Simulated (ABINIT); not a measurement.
# SnSe2 (P-3m1): a self-consistent loop beyond G0W0, cycle by cycle, part 2 of 3

How far does self-consistency move the gap of SnSe2 (P-3m1)?

ABINIT 10.8.3; LDA and many-body steps on it, plane waves. Known limits of the many-body steps: not at the basis limit; mesh may overstate the screening; no spin-orbit coupling; coarse k mesh.

So far. Step 5 (evGW0, cycle 1): Against G0W0 in ABINIT (3×3×2 mesh, 140 bands, screening to 106.1 eV, Godby-Needs plasmon pole), the gap moves by +0.154 eV. This first cycle still uses the starting levels; it takes the full correction, at all points of the mesh, and its linearised value is 1.543 eV. Step 6 (evGW0, cycle 2): Against the cycle before, the gap moves by −0.103 eV.

**7. evGW0, cycle 3**

Level of this step: evGW0 on LDA, plane waves, norm-conserving pseudopotentials (ABINIT).

run.abi reads:

```
acell 3*1.0 Angstrom
rprim 
  3.810999999987 0.000000000003 0.000000000000
  -1.905499999996 3.300422813810 0.000000000000
  0.000000000000 0.000000000000 6.136000000000
ntypat 2
znucl 50 34
natom 3
typat 1 2 2
xred 
  0.000000000000 0.000000000000 0.000000000000
  0.333333333333 0.666666666667 0.249000000000
  0.666666666667 0.333333333333 0.751000000000
pp_dirpath "pseudos"
pseudos "Sn.upf, Se.upf"
ecut 48
ngkpt 3 3 2
nshiftk 1
shiftk 0 0 0
kptopt 1
chksymbreak 0
istwfk *1
occopt 1
irdwfk 1
optdriver 4
nband 140
gwcalctyp 10
ecutsigx 48
symsigma 1
nkptgw 6
kptgw 
  0.0000000000 0.0000000000 0.0000000000
  0.3333333333 0.0000000000 0.0000000000
  0.3333333333 0.3333333333 0.0000000000
  0.0000000000 0.0000000000 0.5000000000
  0.3333333333 0.0000000000 0.5000000000
  0.3333333333 0.3333333333 0.5000000000
bdgw 
  30 39
  30 39
  30 39
  30 39
  30 39
  30 39
ecuteps 3.9
irdscr 1
ppmodel 1
irdqps 1
indata_prefix "in"
outdata_prefix "out"
tmpdata_prefix "tmp"
```

Started as:

```bash
$ OMP_NUM_THREADS=1 mpirun -n 4 abinit run.abi > log
```

The program printed:

```text
.Version 10.8.3 of ABINIT. v10.8.2 released Aug 2026.

 Symmetries : space group P-3 m 1 (#164); Bravais hP (primitive hexag.)
[... echo of the input left out ...]
== DATASET  1 ==================================================================
-   mpi_nproc: 4, omp_nthreads: 1 (-1 if OMP is not activated)

--- !DatasetInfo
iteration_state: {dtset: 1, }
dimensions: {natom: 3, nkpt: 6, mband: 140, nsppol: 1, nspinor: 1, nspden: 1, mpw: 8305, }
cutoff_energies: {ecut:  48.0, pawecutdg:  -1.0, }
[...]
.  kptgw no:  4; Maximum DeltaE = (   0.006  -0.000) for band index:  7
.  kptgw no:  5; Maximum DeltaE = (   0.003   0.025) for band index: 10
.  kptgw no:  6; Maximum DeltaE = (  -0.009   0.004) for band index:  2

== END DATASET(S) ==============================================================
================================================================================

 -outvars: echo values of variables after computation  --------
           etotal      0.0000000000E+00
            nband         140
             nkpt           6
          spgroup         164
 [... the other variables as echoed above ...]

 Calculation completed.
```

Elapsed: 42 s, on 4 MPI ranks of Arm Neoverse V2, shared host; peak memory 1.6 GiB.

Numbers from this step:

| Property | Result |
| --- | --- |
| quasiparticle gap on the mesh | 1.606 eV |
| gap of the density functional on the mesh | 0.8757 eV |
| k of the valence top | 0, 0, 0 |
| k of the conduction bottom | 0, 0, 0 |
| least direct quasiparticle gap on the computed points | 1.606 eV |

Against the cycle before, the gap moves by +0.012 eV.

**8. evGW0, cycle 4**

run.abi is that of step 7.

The program printed:

```text
.Version 10.8.3 of ABINIT. v10.8.2 released Aug 2026.

 Symmetries : space group P-3 m 1 (#164); Bravais hP (primitive hexag.)
[... echo of the input left out ...]
== DATASET  1 ==================================================================
-   mpi_nproc: 4, omp_nthreads: 1 (-1 if OMP is not activated)

--- !DatasetInfo
iteration_state: {dtset: 1, }
dimensions: {natom: 3, nkpt: 6, mband: 140, nsppol: 1, nspinor: 1, nspden: 1, mpw: 8305, }
cutoff_energies: {ecut:  48.0, pawecutdg:  -1.0, }
[...]
.  kptgw no:  4; Maximum DeltaE = (  -0.000  -0.000) for band index:  1
.  kptgw no:  5; Maximum DeltaE = (   0.002  -0.001) for band index:  2
.  kptgw no:  6; Maximum DeltaE = (   0.002   0.004) for band index:  2

== END DATASET(S) ==============================================================
================================================================================

 -outvars: echo values of variables after computation  --------
           etotal      0.0000000000E+00
            nband         140
             nkpt           6
          spgroup         164
 [... the other variables as echoed above ...]

 Calculation completed.
```

The job ended after 42 s (4 MPI ranks; peak memory 1.6 GiB).

Numbers from this step:

```yaml
quasiparticle_gap_on_the_mesh: 1.605 eV
gap_of_the_density_functional_on_the_mesh: 0.8757 eV
k_of_the_valence_top: 0, 0, 0
k_of_the_conduction_bottom: 0, 0, 0
least_direct_quasiparticle_gap_on_the_computed_points: 1.605 eV
```

Against the cycle before, the gap moves by −0.001 eV.

**9. Screening, 3×3×2 mesh, 140 bands, screening to 106.1 eV**

This step: RPA screening on LDA, plane waves, norm-conserving pseudopotentials.

run.abi reads:

```
acell 3*1.0 Angstrom
rprim 
  3.810999999987 0.000000000003 0.000000000000
  -1.905499999996 3.300422813810 0.000000000000
  0.000000000000 0.000000000000 6.136000000000
ntypat 2
znucl 50 34
natom 3
typat 1 2 2
xred 
  0.000000000000 0.000000000000 0.000000000000
  0.333333333333 0.666666666667 0.249000000000
  0.666666666667 0.333333333333 0.751000000000
pp_dirpath "pseudos"
pseudos "Sn.upf, Se.upf"
ecut 48
ngkpt 3 3 2
nshiftk 1
shiftk 0 0 0
kptopt 1
chksymbreak 0
istwfk *1
occopt 1
irdwfk 1
optdriver 3
nband 140
ecuteps 3.9
inclvkb 2
awtr 1
symchi 1
gwcalctyp 10
mbpt_sciss 0.755 eV
nqptdm 1
qptdm 
  0 0 0
indata_prefix "in"
outdata_prefix "out"
tmpdata_prefix "tmp"
```

The program printed:

```text
.Version 10.8.3 of ABINIT. v10.8.2 released Aug 2026.

 Symmetries : space group P-3 m 1 (#164); Bravais hP (primitive hexag.)
[... echo of the input left out ...]
== DATASET  1 ==================================================================
-   mpi_nproc: 4, omp_nthreads: 1 (-1 if OMP is not activated)

--- !DatasetInfo
iteration_state: {dtset: 1, }
dimensions: {natom: 3, nkpt: 6, mband: 140, nsppol: 1, nspinor: 1, nspden: 1, mpw: 8305, }
cutoff_energies: {ecut:  48.0, pawecutdg:  -1.0, }
electrons: {nelect:   7.00000000E+01, charge:   0.00000000E+00, occopt:   1.00000000E+00, tsmear:   1.00000000E-02, }

 SCREENING: Calculation of the susceptibility and dielectric matrices

 Based on a program developped by R.W. Godby, V. Olevano, G. Onida, and L. Reining.
 Incorporated in ABINIT by V. Olevano, G.-M. Rignanese, and M. Torrent.
.Using double precision arithmetic ; gwpc =  8

[... cell and pseudopotentials left out ...]
--------------------------------------------------------------------------------

 ==== K-mesh for the wavefunctions ====
 Number of points in the irreducible wedge :     6
[... list of points left out ...]
 Together with 12 symmetry operations and time-reversal symmetry
 yields    18 points in the full Brillouin Zone.

 ==== Q-mesh for the screening function ====
 Number of points in the irreducible wedge :     6
[... list of points left out ...]
 Together with 12 symmetry operations and time-reversal symmetry
 yields    18 points in the full Brillouin Zone.

 setmesh: FFT mesh size selected  =    25x   25x   48
          total number of points  =        30000

 vcoul_init : cutoff-mode = AUXILIARY_FUNCTION
 q-points for optical limit:   1
     1)      0.000010    0.000020    0.000030

 Dielectric matrix will be calculated only for some
 selected q points provided by the user through the input variables
 nqptdm and qptdm

- screening: taking advantage of time-reversal symmetry
- Maximum band index for partially occupied states nbvw = 35
- Remaining bands to be divided among processors   nbcw = 105
- Number of bands treated by each node ~26

 rdqps: reading QP wavefunctions of the previous step
        looking for file in_QPS
 file not found, 1st iteration initialized with KS eigenelements

 screening : performing a first self-consistency
 update of the energies in W by a scissor operator
 applying a scissor operator of [eV] :   0.755

 Number of electrons calculated from density =   70.0000; Expected =   70.0000
 average of density, n =  0.134403
 r_s =    1.2111
 omega_plasma =   35.3638 [eV]

 calculating chi0 at frequencies [eV] :
  1    0.000000E+00    0.000000E+00
  2    0.000000E+00    3.536384E+01

--------------------------------------------------------------------------------
  q-point number  1        q = ( 0.000000, 0.000000, 0.000000) [r.l.u.]
--------------------------------------------------------------------------------
[... chi0 elements left out ...]
 For q-point:  0.000010 0.000020 0.000030
  dielectric constant =  19.0226
  dielectric constant without local fields =  21.2571

  Average fulfillment of the sum rule on Im[epsilon] for q-point    1 :     39.22  [%]
[... wings left out ...]
== END DATASET(S) ==============================================================
================================================================================

 -outvars: echo values of variables after computation  --------
           etotal      0.0000000000E+00
            nband         140
             nkpt           6
          spgroup         164
 [... the other variables as echoed above ...]

 Calculation completed.
```

Wall time 25 s (4 MPI ranks); peak memory 1.3 GiB; 98 s of CPU time.

Numbers from this step:

| Property | Result |
| --- | --- |
| ε∞ with local fields, on this mesh, along the program's q direction | 19.02 |
| the same without local fields | 21.26 |
| plasma frequency | 35.36 eV |
| plane waves in the screening matrix | 197 |

This screening uses the functional's bands under a rigid shift, the mean opening of the cycle before.

**10. Screening, 3×3×2 mesh, 140 bands, screening to 106.1 eV**

This step: RPA screening on LDA from quasiparticle energies, plane waves, norm-conserving pseudopotentials.

Edit run.abi of step 9 so:

```diff
@@ -30,7 +30,11 @@
 symchi 1
+irdqps 1
 gwcalctyp 10
-mbpt_sciss 0.755 eV
-nqptdm 1
+nqptdm 5
 qptdm 
-  0 0 0
+  0.3333333333 0.0000000000 0.0000000000
+  0.3333333333 0.3333333333 0.0000000000
+  0.0000000000 0.0000000000 0.5000000000
+  0.3333333333 0.0000000000 0.5000000000
+  0.3333333333 0.3333333333 0.5000000000
 indata_prefix "in"
```

mrgscr.stdin reads:

```
2
merged
q0_SCR
out_SCR
1
```

Started as:

```bash
$ OMP_NUM_THREADS=1 mpirun -n 4 abinit run.abi > log; mrgscr < mrgscr.stdin
```

The program printed:

```text
.Version 10.8.3 of ABINIT. v10.8.2 released Aug 2026.

 Symmetries : space group P-3 m 1 (#164); Bravais hP (primitive hexag.)
[... echo of the input left out ...]
== DATASET  1 ==================================================================
-   mpi_nproc: 4, omp_nthreads: 1 (-1 if OMP is not activated)

--- !DatasetInfo
iteration_state: {dtset: 1, }
dimensions: {natom: 3, nkpt: 6, mband: 140, nsppol: 1, nspinor: 1, nspden: 1, mpw: 8305, }
cutoff_energies: {ecut:  48.0, pawecutdg:  -1.0, }
[...]
q-point number  1        q = ( 0.333333, 0.000000, 0.000000) [r.l.u.]
--------------------------------------------------------------------------------
[... chi0 elements left out ...]
  Average fulfillment of the sum rule on Im[epsilon] for q-point    2 :     41.46  [%]

--------------------------------------------------------------------------------
  q-point number  2        q = ( 0.333333, 0.333333, 0.000000) [r.l.u.]
--------------------------------------------------------------------------------
[... chi0 elements left out ...]
  Average fulfillment of the sum rule on Im[epsilon] for q-point    3 :     39.90  [%]

 [... 3 further q-points ...]
```

The job ended after 23 s (4 MPI ranks; peak memory 1.1 GiB; 94 s of CPU time).

Numbers from this step:

| Quantity | Value |
| --- | --- |
| plasma frequency | 35.36 eV |
| plane waves in the screening matrix | 197 |

This screening reads the quasiparticle levels of the cycle before.

**11. evGW, cycle 1**

This step: evGW on LDA, plane waves, norm-conserving pseudopotentials.

Edit run.abi of step 10 so:

```diff
@@ -24,12 +24,10 @@
 irdwfk 1
-optdriver 3
+optdriver 4
 nband 140
-ecuteps 3.9
-inclvkb 2
-awtr 1
-symchi 1
-irdqps 1
 gwcalctyp 10
-nqptdm 5
-qptdm 
+ecutsigx 48
+symsigma 1
+nkptgw 6
+kptgw 
+  0.0000000000 0.0000000000 0.0000000000
   0.3333333333 0.0000000000 0.0000000000
@@ -39,2 +37,13 @@
   0.3333333333 0.3333333333 0.5000000000
+bdgw 
+  30 39
+  30 39
+  30 39
+  30 39
+  30 39
+  30 39
+ecuteps 3.9
+irdscr 1
+ppmodel 1
+irdqps 1
 indata_prefix "in"
```

Started as:

```bash
$ OMP_NUM_THREADS=1 mpirun -n 4 abinit run.abi > log
```

The program printed:

```text
.Version 10.8.3 of ABINIT. v10.8.2 released Aug 2026.

 Symmetries : space group P-3 m 1 (#164); Bravais hP (primitive hexag.)
[... echo of the input left out ...]
== DATASET  1 ==================================================================
-   mpi_nproc: 4, omp_nthreads: 1 (-1 if OMP is not activated)

--- !DatasetInfo
iteration_state: {dtset: 1, }
dimensions: {natom: 3, nkpt: 6, mband: 140, nsppol: 1, nspinor: 1, nspden: 1, mpw: 8305, }
cutoff_energies: {ecut:  48.0, pawecutdg:  -1.0, }
[...]
.  kptgw no:  4; Maximum DeltaE = (  -0.050  -0.000) for band index:  2
.  kptgw no:  5; Maximum DeltaE = (  -0.082  -0.027) for band index: 10
.  kptgw no:  6; Maximum DeltaE = (  -0.073   0.023) for band index:  1

== END DATASET(S) ==============================================================
================================================================================

 -outvars: echo values of variables after computation  --------
           etotal      0.0000000000E+00
            nband         140
             nkpt           6
          spgroup         164
 [... the other variables as echoed above ...]

 Calculation completed.
```

Wall time 43 s (4 MPI ranks); peak memory 1.6 GiB.

This step gave:

```
quasiparticle gap on the mesh                         : 1.696 eV
gap of the density functional on the mesh             : 0.8757 eV
k of the valence top                                  : 0, 0, 0
k of the conduction bottom                            : 0, 0, 0
least direct quasiparticle gap on the computed points : 1.696 eV
```

Against G0W0 in ABINIT (3×3×2 mesh, 140 bands, screening to 106.1 eV, Godby-Needs plasmon pole), the gap moves by +0.153 eV.

**12. Screening, 3×3×2 mesh, 140 bands, screening to 106.1 eV**

This step: RPA screening on LDA, plane waves, norm-conserving pseudopotentials.

run.abi reads:

```
acell 3*1.0 Angstrom
rprim 
  3.810999999987 0.000000000003 0.000000000000
  -1.905499999996 3.300422813810 0.000000000000
  0.000000000000 0.000000000000 6.136000000000
ntypat 2
znucl 50 34
natom 3
typat 1 2 2
xred 
  0.000000000000 0.000000000000 0.000000000000
  0.333333333333 0.666666666667 0.249000000000
  0.666666666667 0.333333333333 0.751000000000
pp_dirpath "pseudos"
pseudos "Sn.upf, Se.upf"
ecut 48
ngkpt 3 3 2
nshiftk 1
shiftk 0 0 0
kptopt 1
chksymbreak 0
istwfk *1
occopt 1
irdwfk 1
optdriver 3
nband 140
ecuteps 3.9
inclvkb 2
awtr 1
symchi 1
gwcalctyp 10
mbpt_sciss 0.853 eV
nqptdm 1
qptdm 
  0 0 0
indata_prefix "in"
outdata_prefix "out"
tmpdata_prefix "tmp"
```

The program printed:

```text
.Version 10.8.3 of ABINIT. v10.8.2 released Aug 2026.

 Symmetries : space group P-3 m 1 (#164); Bravais hP (primitive hexag.)
[... echo of the input left out ...]
== DATASET  1 ==================================================================
-   mpi_nproc: 4, omp_nthreads: 1 (-1 if OMP is not activated)

--- !DatasetInfo
iteration_state: {dtset: 1, }
dimensions: {natom: 3, nkpt: 6, mband: 140, nsppol: 1, nspinor: 1, nspden: 1, mpw: 8305, }
cutoff_energies: {ecut:  48.0, pawecutdg:  -1.0, }
[...]
[... chi0 elements left out ...]
 For q-point:  0.000010 0.000020 0.000030
  dielectric constant =  18.4592
  dielectric constant without local fields =  20.6019

  Average fulfillment of the sum rule on Im[epsilon] for q-point    1 :     39.35  [%]
[... wings left out ...]
== END DATASET(S) ==============================================================
================================================================================

 -outvars: echo values of variables after computation  --------
           etotal      0.0000000000E+00
            nband         140
             nkpt           6
          spgroup         164
 [... the other variables as echoed above ...]

 Calculation completed.
```

The job ended after 25 s (4 MPI ranks; peak memory 1.3 GiB; 99 s of CPU time).

Numbers from this step:

| Item | Value |
| --- | --- |
| ε∞ with local fields, on this mesh, along the program's q direction | 18.46 |
| the same without local fields | 20.60 |
| plasma frequency | 35.36 eV |
| plane waves in the screening matrix | 197 |

This screening uses the functional's bands under a rigid shift, the mean opening of the cycle before.

(Continued in part 3 of 3.)

[Paths, hosts, dates, memory and timing lines, banners, echoed tables and standing remarks are left out of the program output.]

[Logs are printed without paths, hosts, clocks, repeated set-up lines and the standing remarks that a program may print on its own settings, such as how far it seeks lower states.]

[Runs of the session that timed out or met a known fault of the program may be left out.]

[Hosts, paths, dates, database ids (printed as entryN), source tags and the programs' standing remarks are cut or masked in the printed files.]

[G0W0 gaps are taken among the corrected bands and points alone; a level outside them can change the order at an edge.]

[Where the unnamed code stands beside ABINIT at settings called matched, ABINIT's density can come from a denser mesh and the files from another edition; pairs whose starting gaps differed by over 0.03 eV were left out, so agreement reads better than it is.]
